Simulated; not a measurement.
# The (100) face of bcc W (10-atom slab): surface electronic structure, part 3 of 3

How far below the vacuum do the levels of the (100) face of bcc W (10-atom slab) lie, and where along the normal do they sit? Spin–orbit coupling is left out of the bands unless a step names it.

From the literature, measured:
- Band energy, fourth peak, energy below Fermi level (Ref. 1): 1.5 eV (field emission energy spectroscopy; clean tungsten facet, earlier experiment; seen only in Ref. 1; low-energy tail dominates there in Ref. 2; literature value, positive below Fermi level). Quoted in “Surface States and Resonances in Field Emission from Low Index Facets of Clean Tungsten”, 2001, arxiv:cond-mat/0105500.

DFT, PBEsol, plane-wave PAW, default files, scalar-relativistic.

So far, work function, upper face (eV): step 2 (relaxation) 4.24.

**3. Bands by layer (continued)**

The planar mean, electrostatic potential oscillates, so the rows of the table below give means over windows of 1.54 Å about each position, cut where the curve ends. Its maxima inside the range that stand out by 2 % of the span (Å: eV): 8.8: -12.7, 10.4: -8.98, 11.9: -9.85, 13.6: -9.41, 15.1: -9.39, 16.7: -9.41, 18.3: -9.85, 19.9: -8.98, 21.4: -12.7. Its minima: 8.3: -15.1, 9.5: -15.5, 11.2: -15.2, 12.7: -15.3, 14.3: -15.2, 16.0: -15.2, 17.5: -15.3, 19.0: -15.2, 20.7: -15.5, 22.0: -15.1.

From the Fermi level. The planar mean, electrostatic potential by z; means over each step:

```
z (Å)  planar mean, electrostatic potential (eV)
 0.77                                       4.22
 2.31                                       4.22
 3.85                                       4.22
 5.39                                       4.10
 6.93                                      0.198
 8.47                                      -13.4
10.01                                      -12.4
11.55                                      -12.6
13.09                                      -12.5
14.63                                      -12.5
16.17                                      -12.5
17.71                                      -12.6
19.25                                      -12.4
20.79                                      -13.5
22.33                                      -10.1
23.87                                       3.08
25.41                                       4.19
26.95                                       4.22
28.49                                       4.22
30.03                                       4.22
```

Shapes are the site's partial DOS without matrix elements, which overweights lines from ligand s bands. Table of intensity, W L-beta5 by emission energy less the core level's binding energy, zero at the Fermi level; read off at these points:

| emission energy less the core level's binding energy (eV) | intensity, W L-beta5 (% of the unpolarised maximum) |
| --- | --- |
| -11.00 | 12.3 |
| -10.75 | 13.0 |
| -10.50 | 13.9 |
| -10.25 | 14.9 |
| -10.00 | 15.9 |
| -9.75 | 17.1 |
| -9.50 | 18.4 |
| -9.25 | 19.8 |
| -9.00 | 21.4 |
| -8.75 | 23.1 |
| -8.50 | 25.0 |
| -8.25 | 27.2 |
| -8.00 | 29.6 |
| -7.75 | 32.3 |
| -7.50 | 35.2 |
| -7.25 | 38.4 |
| -7.00 | 41.9 |
| -6.75 | 45.7 |
| -6.50 | 49.7 |
| -6.25 | 54.0 |
| -6.00 | 58.4 |
| -5.75 | 62.9 |
| -5.50 | 67.5 |
| -5.25 | 72.0 |
| -5.00 | 76.5 |
| -4.75 | 80.7 |
| -4.50 | 84.7 |
| -4.25 | 88.4 |
| -4.00 | 91.7 |
| -3.75 | 94.6 |
| -3.50 | 96.9 |
| -3.25 | 98.7 |
| -3.00 | 99.7 |
| -2.75 | 100.0 |
| -2.50 | 99.5 |
| -2.25 | 98.2 |
| -2.00 | 96.3 |
| -1.75 | 93.6 |
| -1.50 | 90.3 |
| -1.25 | 86.5 |
| -1.00 | 82.3 |
| -0.75 | 77.7 |
| -0.50 | 73.0 |
| -0.25 | 68.1 |
| 0.00 | 63.2 |
| 0.25 | 58.4 |
| 0.50 | 53.7 |
| 0.75 | 49.3 |
| 1.00 | 45.1 |
| 1.25 | 41.2 |

Recipe: projected DOS times atomic cross section and asymmetry factor (unpolarised light, 60° from the beam), occupied states only, Fermi edge at 77 K, a Lorentzian width of 0.05 eV growing by 0 eV per eV of binding energy, and a resolution of 0.1 eV. Each atom is damped by exp[−depth/(λ cos θ)], θ = 30° from the normal, λ from the universal curve. Curves are cut 10 eV under the photon energy, above any shell that the free atom's threshold puts out of reach, or at the lower edge of the window: 11.2 eV at 21.2 eV, 11.2 eV at 100 eV, 11.2 eV at 1486.7 eV and 11.2 eV at 8047.8 eV. A star in tables and legends marks shells that hold the states left over by the projection (2.1 % of the filled ones), a stand-in for orbitals that the files don't project on. Matrix elements of the solid and inelastic losses aren't modelled, nor non-dipole terms, which matter above 3 keV.

Share of each shell in the spectrum's area (%), by photon energy:

| shell | 21.2 eV | 100 eV | 1486.7 eV | 8047.8 eV |
| --- | --- | --- | --- | --- |
| W 6s | 0.1 | 2.1 | 2.9 | 10.3 |
| W 5d | 99.7 | 97.7 | 96.8 | 88.9 |

Cross sections used, in Mb an electron:

| shell | 21.2 eV | 100 eV | 1486.7 eV | 8047.8 eV |
| --- | --- | --- | --- | --- |
| W 6s | 0.033 | 0.0091 | 2.4e-4 | 1.2e-5 |
| W 5d | 5.5 | 0.074 | 0.0015 | 1.9e-5 |

Regions along c: top from 19.9 to 26.0 Å, middle from 12.9 to 17.3 Å.

States with weight above 0.08 nearest the zero at M of the zone, within the window kept, -8.0 to 1.4 eV (levels that the program groups as degenerate share a row):

| E (eV) | weight, total | weight, top | weight, middle |
| --- | --- | --- | --- |
| -3.48 | 2.00 | 0.15 | 0.54 |
| -3.48 | 2.00 | 0.35 | 0.71 |
| -3.37 | 2.00 | 0.31 | 0.28 |
| -3.05 | 2.00 | 0.41 | 0.60 |
| -2.62 | 2.00 | 0.63 | 0.21 |
| -2.61 | 2.00 | 0.59 | 0.34 |
| -2.20 | 2.00 | 0.68 | 0.36 |
| -1.62 | 2.00 | 0.54 | 0.51 |
| -0.77 | 2.00 | 0.35 | 0.42 |
| 0.20 | 2.00 | 0.17 | 0.99 |

States with weight above 0.08 nearest the zero at Γ of the zone, within the window kept, -8.0 to 1.4 eV (levels that the program groups as degenerate share a row):

| E (eV) | weight, total | weight, top | weight, middle |
| --- | --- | --- | --- |
| -0.97 | 1.00 | 0.27 | 0.06 |
| -0.72 | 2.00 | 0.53 | 0.45 |
| -0.57 | 1.00 | 0.19 | 0.23 |
| -0.55 | 1.00 | 0.27 | 0.39 |
| -0.35 | 2.00 | 0.67 | 0.31 |
| -0.23 | 1.00 | 0.49 | 0.00 |
| -0.22 | 1.00 | 0.49 | 0.00 |
| 0.10 | 1.00 | 0.19 | 0.24 |
| 0.14 | 2.00 | 0.58 | 0.44 |
| 0.66 | 1.00 | 0.27 | 0.33 |

States with weight above 0.08 nearest the zero at X of the zone, within the window kept, -8.0 to 1.4 eV (levels that the program groups as degenerate share a row):

```csv
E (eV),"weight, total","weight, top","weight, middle"
-2.83,2.00,0.23,0.74
-2.58,2.00,0.40,0.30
-2.38,2.00,0.51,0.64
-1.86,2.00,0.50,0.62
-1.49,2.00,0.42,0.59
-0.74,2.00,0.50,0.46
-0.47,2.00,0.40,0.42
-0.15,2.00,0.21,0.71
0.27,2.00,0.37,0.82
0.90,2.00,0.38,0.47
```

The largest force component on a free atom is 0.074 eV/Å, so the geometry isn't quite at rest for these settings. At the Fermi level the DOS is 7.33 states/eV a cell, and on the broadened curves W 5d holds 86 % of the total there.

**4. Summary of results**

```yaml
work_function: 4.22 eV
w_5d_centre_of_the_filled_part_above_minus_10_ev_from_the_plotted_curve_middle: -3.13 eV
w_5d_centre_of_the_filled_part_above_minus_10_ev_from_the_plotted_curve_layer_1: -2.10 eV
w_5d_centre_of_the_filled_part_above_minus_10_ev_from_the_plotted_curve_layer_3: -3.12 eV
```

In words: The Fermi level of the (100) face of bcc W (10-atom slab) lies 4.22 eV below the vacuum. Only the strongest levels a point were stored, too few to count surface states. At 21.2 eV the valence spectrum has its highest listed peaks within 10.8 eV at 0.4 eV (W 5d), 1.9 eV (W 5d), 2.2 eV (W 5d), 3.1 eV (W 5d) and 4.5 eV (W 5d). At 1486.7 eV the valence spectrum has its highest listed peaks within 10.8 eV at 0.4 eV (W 5d), 1.9 eV (W 5d), 2.2 eV (W 5d), 3.1 eV (W 5d) and 4.6 eV (W 5d). The shell named is the one with most of the intensity, cross sections included, not always the one with most states there. No difference from the measured values is worked out, since they weren't matched one to one with these outputs. Small or evenly spaced maxima in the DOS and spectra can be ripples of the k-mesh or the slab's few quantum-well levels. Spin–orbit coupling is left out, which matters for the heavy atoms here. The slab's own atoms span 13.9 Å, so bulk bands appear as a few quantum-well levels, and states of the two faces can mix.

Measured cost of the runs behind these results (PBEsol, W, 10 atoms, cutoff 420 eV), all on 4 threads of Arm Neoverse V2, shared host:

| run | k-mesh | wall time |
| --- | --- | --- |
| relaxation of atoms | 10×10×1 | 35 s |
| SCF, states at listed k-points, fields at the nuclei and DOS | 12×12×1 | 29 s |

[Logs are printed without paths, hosts, clocks, repeated set-up lines and the standing remarks that a program may print on its own settings, such as how far it seeks lower states.]

[Hosts, paths, dates, database ids (printed as entryN), source tags and the programs' standing remarks are cut or masked in the printed files.]

[Maps of the electrostatic potential energy from the program leave out the sawtooth potential of an applied field or a dipole correction, so their vacuum need not be flat; work functions include it.]
